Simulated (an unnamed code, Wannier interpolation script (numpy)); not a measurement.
# Strain and the Hall conductivities of FeCo

How sensitive is the Hall response of FeCo to the lattice?

Program: the unnamed code. Level of theory: PBEsol, plane waves, spinors with spin–orbit coupling; Wannier interpolation. Results are calculated unless marked as measured.

## 1. Set-up

Symmetry: Cmmm, No. 65, orthorhombic system. Conventional cell: a = 2.833 Å, b = 4.014 Å, c = 3.995 Å, α = 90.00°, β = 90.00°, γ = 90.00°. Fe has 4 Co at 2.45 Å and 4 Fe at 2.46 Å nearest. Nearest to Co lie 4 Fe at 2.45 Å and 4 Co at 2.46 Å. Farther neighbours are not listed.

The cell is taken from the Materials Project. The cell comes from a database of computed structures and need not be a phase that has been made.

## 2. SCF on spinors, the unnamed code

Without spin–orbit coupling the anomalous Hall conductivity of a collinear magnet vanishes, so the run uses two-component states. It also sets the energy scale for the windows of the Wannier step. With the coupling on, the direction of the moments lowers the symmetry and decides which components may be finite. A path through the zone is solved too, as a test for the model.

Starting order: parallel moments, majority spin along (0.00, 0.00, 1.00).

Contents of input.yaml:

```yaml
crystal:
  lattice:
    - [1.41672541, -2.00724855, 0.0]
    - [1.41672541, 2.00724855, 0.0]
    - [0.0, 0.0, 3.99452023]
  atoms:
    - { symbol: Fe, position: [0.5, 0.5, 0.5], spin: 2.8, spin_axis: [0.0, 0.0, 1.0] }
    - { symbol: Co, position: [0.0, 0.0, 0.0], spin: 2.0, spin_axis: [0.0, 0.0, 1.0] }
kpoints:
  mp_grid: { grid: [9, 9, 5] }
  band_path:
    path:
      - [0.0, 0.0, 0.0]
      - [-0.5, 0.5, 0.0]
      - [-0.3745400597, 0.6254599403, 0.0]
      - [0.3745400597, 0.3745400597, 0.0]
      - [0.0, 0.0, 0.0]
      - [0.0, 0.0, 0.5]
    npoints: 15
scf:
  occupations: { method: fermi_dirac, width: 0.05 }
  n_extra_bands: 21
  max_iter: 120
hamiltonian:
  xc: pbesol
  pseudopotentials: { kind: nc_fr }
magnetization:
  noncollinear: true
  spin_orbit: true
basis:
  ecutwfc: 1040.0
output:
  write_bands: true
  eigenvalues: true
checkpoint:
  write: ck
```

The run is started by

```sh
$ dft run input.yaml --threads 2 --pin off --max-ram 5120MiB --backend cpu --events-out ev --progress --plain --runs-dir out
```

Numbers of over 12 decimals in the logs are rounded to 6 here.

What it wrote:

```text
Warning: basis.ecutwfc = 1040 eV is below the records' recommended 1306.14654 eV, and the density's cutoff is lower with it unless basis.ecutrho_ratio is high enough to keep the records' density cutoff: compare with a run at a higher cutoff
scf.n_extra_bands = 21 over 33 filled bands (N_el = 33.0): the run solves 54 bands
Engine: dft, aarch64-unknown-linux-gnu
Pseudopotentials: kind: nc_fr
[...]
k-point 0: bands = [... 29 lower, 17.5077, 17.5952, 17.7917, 18.1681, 18.4944, 18.5953, 18.9406, 18.9656, ... 17 higher]
  k-point 1: bands = [... 29 lower, 17.2382, 17.4635, 17.6821, 17.7096, 17.8435, 17.9252, 18.8725, 18.9582, ... 17 higher]
  k-point 2: bands = [... 29 lower, 16.9742, 17.0124, 17.1849, 17.4736, 17.7469, 18.1866, 18.6172, 18.9457, ... 17 higher]
  k-point 74: bands = [... 29 lower, 17.6568, 18.1734, 18.2779, 18.7112, 19.2843, 19.5723, 20.8925, 20.9960, ... 17 higher]
[key lines of the parts left out:]
SCF converged after 15 iterations
Magnetization: |M| = 4.3116 μB,  M = (+0.0000, -0.0000, +4.3116) μB
Free energy (F): -7564.818517 eV
Fermi energy:    18.593464 eV
```

The job ended after 1.7 min (2 threads of Arm Neoverse V1, shared host; peak memory 0.65 GiB).

Numbers from this step:

```yaml
fermi_energy: 18.59 eV
magnetization: 4.312 μB
```

The run ends ferromagnetic, in the typed pattern.

The cutoff lies under the one recommended for these potentials, to save time; total energies need not be converged at it.

## 3. Wannier functions

The dense sums are done on a tight-binding model made from this coarse mesh. The frozen window covers the Fermi energy, where the model has to be best; the outer window reaches high to give the trial orbitals states to project on.

Trial orbitals: Fe 4s, Fe 4p, Fe 3d, Co 4s, Co 4p and Co 3d (36 spinor functions). The windows are counted from the Fermi energy of the run before: outer to 48.0 eV above it, frozen to 3.0 eV.

input.yaml, the sections that differ from step 2:

```yaml
kpoints:
  mp_grid: { grid: [9, 9, 5] }
checkpoint:
  read: ck
  post_process_only: true
output:
  wannier:
    kmesh: [6, 6, 4]
    projections:
      - { species: Fe, l: s, shell: 4 }
      - { species: Fe, l: p, shell: 4 }
      - { species: Fe, l: d, shell: 3 }
      - { species: Co, l: s, shell: 4 }
      - { species: Co, l: p, shell: 4 }
      - { species: Co, l: d, shell: 3 }
    seedname: w
    disentanglement:
      window: [9.36, 66.59]
      frozen_window: [9.36, 21.59]
      conv_tol: 1.0e-07
      mix: 1.0
    minimise: true
    conv_tol: 1.0e-05
    max_iter: 1500
    write_tb: true
    ahc: { kmesh: [18, 18, 12], sigma_tolerance_s_per_cm: 25.0 }
# crystal, scf, hamiltonian, magnetization, basis: as in step 2
```

What it wrote:

```text
[...]
Fe: the file doesn't list 4p, so it is added from the neutral free atom
Co: the file doesn't list 4p, so it is added from the neutral free atom
[...]
Crystal: 2 atoms, lattice volume = 22.719 Å³
Basis set: ecut = 1040 eV, 1741 PW (Γ)
Bands: 54, of which v1, the nominal top of the filled ones, is band 33 counted from 1 (32 counted from 0)
Symmetry: 4 space group operations + 4 with time reversal
[...]
WARN: <dir> 1208 periodic images of 1200 elements of H(R) lie 4.88e-4 to 1.95e-3 Å beyond their element's nearest image, near the 9.77e-4 Å window within which an element is shared among its images; whether they share it moves the interpolated H(k) by 3.4e-2 eV (Frobenius norm, root mean square over the Brillouin zone); at the model's own mesh points H(k) does not change
[key lines of the parts left out:]
Magnetization: |M| = 4.3116 μB,  M = (-0.0000, +0.0000, +4.3116) μB
Free energy (F): -7564.818517 eV
Fermi energy:    18.593464 eV
```

Elapsed: 6.9 min, on 2 threads; peak memory 1.6 GiB; 14 min of CPU time.

Numbers from this step:

| Quantity | Value |
| --- | --- |
| gauge-invariant spread | 20.13 Å² |
| total spread | 24.98 Å² |
| line searches of the spread | 46 |
| subspace iterations | 46 |
| mean miss of frozen states between mesh points | 0.004449 eV |

The run warns that some states missed the solver's threshold; the test on the path below shows whether that reached the model.

## 4. Sums over the zone

The Berry curvature peaks sharply where spin–orbit coupling splits states near the Fermi energy, so the sum is repeated on finer meshes, and a temperature smooths the occupation step.

A script picks the subspace from the projections, lowers the spread by a short descent, and takes spin and orbital operators from the orthonormalised projections. Pairs of states closer than 0.02 eV are damped in the spin and orbital sums (the key broadening serves the optics alone). Meshes are rounded to multiples of the Wannier mesh, and the results are averaged over the point group, which imposes its zeros and equalities. The tops of the windows are set anew from the energies on the Wannier mesh. Vectors are given as (σ_yz, σ_zx, σ_xy). The axis is that of the majority spin, which the programs print as a positive magnetization (up less down electrons); the magnetic moment of electrons points against their spin, so papers that count along it give the other sign.

Contents of berry.in:

```
seed = w
model = projections
fermi_energy = 18.59346
temperature = 300
threads = 2
electrons = 17
moments = -0.000 0.000 2.538  0.000 -0.000 1.758
meshes = 12 12 8  30 30 20  42 42 28
reduce_mesh = true
outer_window = 9.36 64.73
frozen_window = 9.36 21.59
subspace_iterations = 15
spread_steps = 150
start = atomic
broadening = 0.05
plane = -0.5 -0.0 -0.5  1 0 0  0 0 1
plane_points = 61
node_window = 0.2
node_mesh = 14
tight_binding_limit = true
bands_file = bands.tsv
path = 0 0 0  -0.5 0.5 0  -0.37454006 0.62545994 0  0.37454006 0.37454006 0  0 0 0  0 0 0.5
check_window = 1.5
```

The run is started by

```sh
$ python berry.py berry.in
```

What it wrote:

```text
Wannier interpolation of Berry-phase quantities

 bands 88, functions 36, k-points 144 (6 6 4), neighbours 8
 states in the outer window: 54 to 70; frozen: 20 to 24
 subspace: Omega_I = 20.6753 A^2 after 15 iterations; least singular value of the projections 7.32e-02; spread descent 45 steps; share on the trial orbitals 0.9910
 total spread 33.5400 A^2
   n      centre (A)                     spread (A^2)
   1    1.4167    0.0000    1.9973     1.3544
   2    1.4167    0.0000    1.9973     1.3827
   3    1.4167    0.0000    1.9973     1.5676
   4    1.4167    0.0000    1.9973     1.6231
   5    1.4167    0.0000    1.9973     1.5685
   6    1.4167    0.0000    1.9973     1.6259
[...]
sums are averaged over 8 operations of the point group (4 with time reversal)
 Fermi level of the model for 17 electrons at 300 K: 18.5630 eV (-30 meV from the typed one)

 bands on the path within 1.5 eV of the Fermi level: miss against the run's own, r.m.s. 9.0 meV, largest 63 meV (1175 levels)
 model ready after 24 s

 anomalous Hall conductivity at the Fermi level (S/cm)
   mesh            T = 0: yz          zx          xy    |  T: yz          zx          xy       seconds   points summed
   12   12    8          0.0         0.0      -478.9  |         0.0         0.0      -894.8       2.0      1152
   30   30   20          0.0         0.0     -1276.1  |         0.0         0.0      -934.5       6.4      3888
   42   42   28          0.0         0.0      -751.0  |         0.0         0.0      -790.9      14.5      9216
 mesh 12 12 8: spin Hall z:xy x:yz y:zx    -160.3     288.9     244.8; orbital    2096.2     687.1    2385.2; Nernst   0.000   0.000   3.608
 mesh 30 30 20: spin Hall z:xy x:yz y:zx    -229.3     668.8     322.1; orbital    2021.5     896.0    2215.7; Nernst   0.000   0.000   2.255
 mesh 42 42 28: spin Hall z:xy x:yz y:zx    -154.3     839.5     611.5; orbital    1901.3     716.4    2282.2; Nernst   0.000   0.000   0.347
 without the off-diagonal position elements, mesh 30 30 20, at T:         0.0         0.0      -931.6
 largest part removed by the averaging on the shifted mesh 12 12 8 (noise of model and mesh): ahc 156, shc 86, ohc 631

 at the Fermi level, T = 300 K: states below 17.001, density of states 1.710 /eV a cell
 anomalous Nernst conductivity yz zx xy (A/(m K)):     0.000     0.000     0.347
 plasma energies xx yy zz (eV):    6.457    6.589    6.197
 spin moment of the model (muB):    0.000    0.000    4.395
 orbital moment about the atoms (muB):   0.0000   0.0000   0.1414
 spin Hall conductivity ((hbar/e) S/cm); rows current, columns field
   x         0.0        0.0        0.0
             0.0        0.0      839.5
             0.0     -316.6        0.0
   y         0.0        0.0     -399.3
             0.0        0.0        0.0
           611.5        0.0        0.0
   z         0.0     -154.3        0.0
           129.4        0.0        0.0
             0.0        0.0        0.0
 orbital (atom-centred) Hall conductivity ((hbar/e) S/cm); rows current, columns field
   x         0.0        0.0        0.0
             0.0        0.0      716.4
             0.0    -2309.3        0.0
   y         0.0        0.0    -2455.2
             0.0        0.0        0.0
          2282.2        0.0        0.0
   z         0.0     1901.3        0.0
         -1797.6        0.0        0.0
             0.0        0.0        0.0
[...]
curvature map on 61 x 61 points: largest |Omega| x y z (A^2)       30.3        3.7      136.3

 touching points of neighbouring bands within 0.2 eV: 24 found (16 s; the search isn't exhaustive)
    k (fractional)              lower band  E-EF (eV)  Chern number
   0.3118   0.3144   0.0000       16      -0.001 line or unresolved
  -0.3500   0.1657  -0.5000       19      -0.040 line or unresolved
   0.1657  -0.3500  -0.5000       19      -0.040 line or unresolved
   0.2572   0.2572  -0.2340       17      -0.021 line or unresolved
   0.2572   0.2572   0.2340       17      -0.021 line or unresolved
  -0.4167   0.2197  -0.5000       17       0.162 line or unresolved
   0.2197  -0.4167  -0.5000       17       0.162 line or unresolved
  -0.0035   0.0152   0.0000       18      -0.002 line or unresolved
   0.3644  -0.1937  -0.5000       17      -0.042 line or unresolved
  -0.1937   0.3644  -0.5000       17      -0.042 line or unresolved
   0.0905   0.2141   0.0000       18      -0.162 line or unresolved
   0.2141   0.0905   0.0000       18      -0.162 line or unresolved
   0.0037   0.0116   0.0000       18       0.016 line or unresolved
   0.1756  -0.3677   0.5000       18       0.008 line or unresolved
  -0.3677   0.1756   0.5000       18       0.008 line or unresolved
   0.2110  -0.3442  -0.5000       19      -0.051 line or unresolved
  -0.3442   0.2110  -0.5000       19      -0.051 line or unresolved
   0.2390  -0.2390   0.1944       18       0.165       +1
  -0.2390   0.2390   0.1944       18       0.165       +1
   0.2390  -0.2390  -0.1944       18       0.165       -1
  -0.2390   0.2390  -0.1944       18       0.165       -1
   0.2931  -0.4287   0.0000       16      -0.081 line or unresolved
  -0.4287   0.2931   0.0000       16      -0.081 line or unresolved
  -0.4771   0.4885   0.0000       15      -0.103 line or unresolved

 done after 74 s
```

Wall time 74 s (2 threads); peak memory 0.72 GiB; 1.7 min of CPU time.

Counting electrons on the dense mesh moves the Fermi energy by -30 meV from the typed one; the mesh and smearing of the self-consistent run and the miss of the model all enter. All sums of the script use the moved value.

The model follows the run's bands within 1.5 eV of the Fermi energy to 9.0 meV r.m.s. and 63 meV at worst, inside the 50 and 400 meV that were set as limits.

On the meshes from coarse to fine the Hall conductivity along the spin axis at 300 K reads -895, -934 and -791 S/cm. The last step changes it by about 18 %, so the sum is not converged.

On the meshes from coarse to fine the spin Hall component z:xy at 300 K reads -160, -229 and -154 (hbar/e) S/cm. The last step changes it by about 49 %, so the sum is not converged.

T = 300 K, mesh [42, 42, 28]. The anomalous Hall conductivity, xy by shift of the Fermi energy, zero at the neutral filling:

```csv
shift of the Fermi energy (eV),"anomalous Hall conductivity, xy (S/cm)"
-1.50,-369
-1.40,-514
-1.35,-495
-1.25,-816
-1.20,-860
-1.10,-796
-1.00,-725
-0.95,-514
-0.85,-792
-0.75,-948
-0.70,-889
-0.60,-559
-0.55,-576
-0.45,-766
-0.35,-557
-0.30,-536
-0.20,-596
-0.10,-612
-0.05,-738
0.00,-791
0.05,-792
0.10,-790
0.20,-749
0.30,-421
0.35,-291
0.45,-212
0.55,-226
0.60,-306
0.70,-493
0.75,-551
0.85,-277
0.95,-65.3
1.00,-15.8
1.10,-22.3
1.20,192
1.25,222
1.35,-263
1.40,-186
1.50,410
```

T = 300 K, mesh [42, 42, 28]. Table of spin Hall conductivity, z:xy by shift of the Fermi energy, zero at the neutral filling:

```csv
shift of the Fermi energy (eV),"spin Hall conductivity, z:xy ((hbar/e) S/cm)"
-1.50,444
-1.40,232
-1.30,-53.2
-1.20,-42.5
-1.10,25.6
-1.00,160
-0.90,362
-0.80,354
-0.65,183
-0.55,60.2
-0.45,34.4
-0.35,32.6
-0.25,31.3
-0.15,-27.9
-0.05,-121
0.00,-154
0.05,-129
0.15,-82.9
0.25,-3.5
0.35,73.7
0.45,-2.2
0.55,17.1
0.65,-22.4
0.80,-2.3
0.90,62.1
1.00,81.4
1.10,120
1.20,257
1.30,120
1.40,92.9
1.50,314
```

## 5. Self-consistent run, the unnamed code

The cell is changed (volume strain +0.030, counted from the unstrained cell), and the chain is run anew.

Starting order: parallel moments, majority spin along (0.00, 0.00, 1.00).

The cell differs from the one that the last finished run ended in (a 2.457 → 2.481 Å, b 2.457 → 2.481 Å, c 3.995 → 4.034 Å).

input.yaml, the sections that differ from step 3:

```yaml
crystal:
  lattice:
    - [1.43075331, -2.02712359, 0.0]
    - [1.43075331, 2.02712359, 0.0]
    - [0.0, 0.0, 4.03407251]
  atoms:
    - { symbol: Fe, position: [0.5, 0.5, 0.5], spin: 2.8, spin_axis: [0.0, 0.0, 1.0] }
    - { symbol: Co, position: [0.0, 0.0, 0.0], spin: 2.0, spin_axis: [0.0, 0.0, 1.0] }
kpoints:
  mp_grid: { grid: [9, 9, 5] }
  band_path:
    path:
      - [0.0, 0.0, 0.0]
      - [-0.5, 0.5, 0.0]
      - [-0.3745400604, 0.6254599396, 0.0]
      - [0.3745400604, 0.3745400604, 0.0]
      - [0.0, 0.0, 0.0]
      - [0.0, 0.0, 0.5]
    npoints: 15
output:
  write_bands: true
  eigenvalues: true
checkpoint:
  write: ck
# scf, hamiltonian, magnetization, basis: as in step 3
```

The run is started by

```sh
$ dft run input.yaml --threads 2 --pin off --max-ram 5120MiB --backend cpu --events-out ev --progress --plain --runs-dir out
```

What it wrote:

```text
[...]
Crystal: 2 atoms, lattice volume = 23.400 Å³
Basis set: ecut = 1040 eV, 1817 PW (Γ)
Bands: 54, of which v1, the nominal top of the filled ones, is band 33 counted from 1 (32 counted from 0)
Symmetry: 4 space group operations + 4 with time reversal
[...]
k-points: 75 of 405 (time reversal used)
[...]
k-point 0: bands = [... 29 lower, 16.9132, 17.0026, 17.2055, 17.4413, 17.8528, 17.9428, 18.3006, 18.3234, ... 17 higher]
  k-point 1: bands = [... 29 lower, 16.5906, 16.8615, 17.1044, 17.1101, 17.1545, 17.2940, 18.2363, 18.3176, ... 17 higher]
  k-point 2: bands = [... 29 lower, 16.2832, 16.4138, 16.5132, 16.9114, 17.1671, 17.5655, 17.9882, 18.3060, ... 17 higher]
  k-point 74: bands = [... 29 lower, 16.9665, 17.4381, 17.6572, 18.0899, 18.6488, 18.8953, 20.1963, 20.2390, ... 17 higher]
[key lines of the parts left out:]
SCF converged after 16 iterations
Magnetization: |M| = 4.3646 μB,  M = (-0.0000, +0.0000, +4.3646) μB
Free energy (F): -7564.773747 eV
Fermi energy:    17.951047 eV
```

Wall time 1.7 min (2 threads); peak memory 0.67 GiB; 3.4 min of CPU time.

Read from the output:

```
Fermi energy  : 17.95 eV
magnetization : 4.365 μB
```

The run ends ferromagnetic, in the typed pattern.

## 6. The Wannier set

The Wannier step is made anew for this run.

Trial orbitals: Fe 4s, Fe 4p, Fe 3d, Co 4s, Co 4p and Co 3d (36 spinor functions). The windows are counted from the Fermi energy of the run before: outer to 48.0 eV above it, frozen to 3.0 eV.

input.yaml, the sections that differ from step 5:

```yaml
kpoints:
  mp_grid: { grid: [9, 9, 5] }
checkpoint:
  read: ck
  post_process_only: true
output:
  wannier:
    kmesh: [6, 6, 4]
    projections:
      - { species: Fe, l: s, shell: 4 }
      - { species: Fe, l: p, shell: 4 }
      - { species: Fe, l: d, shell: 3 }
      - { species: Co, l: s, shell: 4 }
      - { species: Co, l: p, shell: 4 }
      - { species: Co, l: d, shell: 3 }
    seedname: w
    disentanglement:
      window: [8.88, 65.95]
      frozen_window: [8.88, 20.95]
      conv_tol: 1.0e-07
      mix: 1.0
    minimise: true
    conv_tol: 1.0e-05
    max_iter: 1500
    write_tb: true
    ahc: { kmesh: [18, 18, 12], sigma_tolerance_s_per_cm: 25.0 }
# crystal, scf, hamiltonian, magnetization, basis: as in step 5
```

What it wrote:

```text
[...]
Fe: the file doesn't list 4p, so it is added from the neutral free atom
Co: the file doesn't list 4p, so it is added from the neutral free atom
[...]
Crystal: 2 atoms, lattice volume = 23.400 Å³
Basis set: ecut = 1040 eV, 1817 PW (Γ)
Bands: 54, of which v1, the nominal top of the filled ones, is band 33 counted from 1 (32 counted from 0)
Symmetry: 4 space group operations + 4 with time reversal
[...]
k-point 0: bands = [... 29 lower, 16.9132, 17.0026, 17.2055, 17.4413, 17.8528, 17.9428, 18.3006, 18.3234, ... 17 higher]
  k-point 1: bands = [... 29 lower, 16.5906, 16.8615, 17.1044, 17.1101, 17.1545, 17.2940, 18.2363, 18.3176, ... 17 higher]
  k-point 2: bands = [... 29 lower, 16.2832, 16.4138, 16.5132, 16.9114, 17.1671, 17.5655, 17.9882, 18.3060, ... 17 higher]
  k-point 74: bands = [... 29 lower, 16.9665, 17.4381, 17.6572, 18.0899, 18.6488, 18.8953, 20.1963, 20.2390, ... 17 higher]
[...]
[key lines of the parts left out:]
Magnetization: |M| = 4.3646 μB,  M = (+0.0000, +0.0000, +4.3646) μB
Free energy (F): -7564.773747 eV
Fermi energy:    17.951047 eV
```

Wall time 6.8 min (2 threads); peak memory 1.7 GiB; 13 min of CPU time.

This step gave:

```yaml
gauge_invariant_spread: 20.12 Å²
total_spread: 24.94 Å²
line_searches_of_the_spread: 40
subspace_iterations: 50
mean_miss_of_frozen_states_between_mesh_points: 0.004891 eV
```

The run warns that some states missed the solver's threshold; the test on the path below shows whether that reached the model.

(Part 1 of 2 ends here.)

[Logs and program files are shortened in this print: banners, set-up blocks, solver, clock and traceback lines can be left out without a mark of their own.]

[Logs are printed without paths, hosts, clocks, repeated set-up lines and the standing remarks that a program may print on its own settings, such as how far it seeks lower states.]

[Hosts, paths, dates, database ids (printed as entryN), source tags and the programs' standing remarks are cut or masked in the printed files.]

[Where a cell is said to come from a database of computed structures, the database is the Materials Project.]

[Lattice constants of own cells that a recipe calls measured were typed without a cited source.]
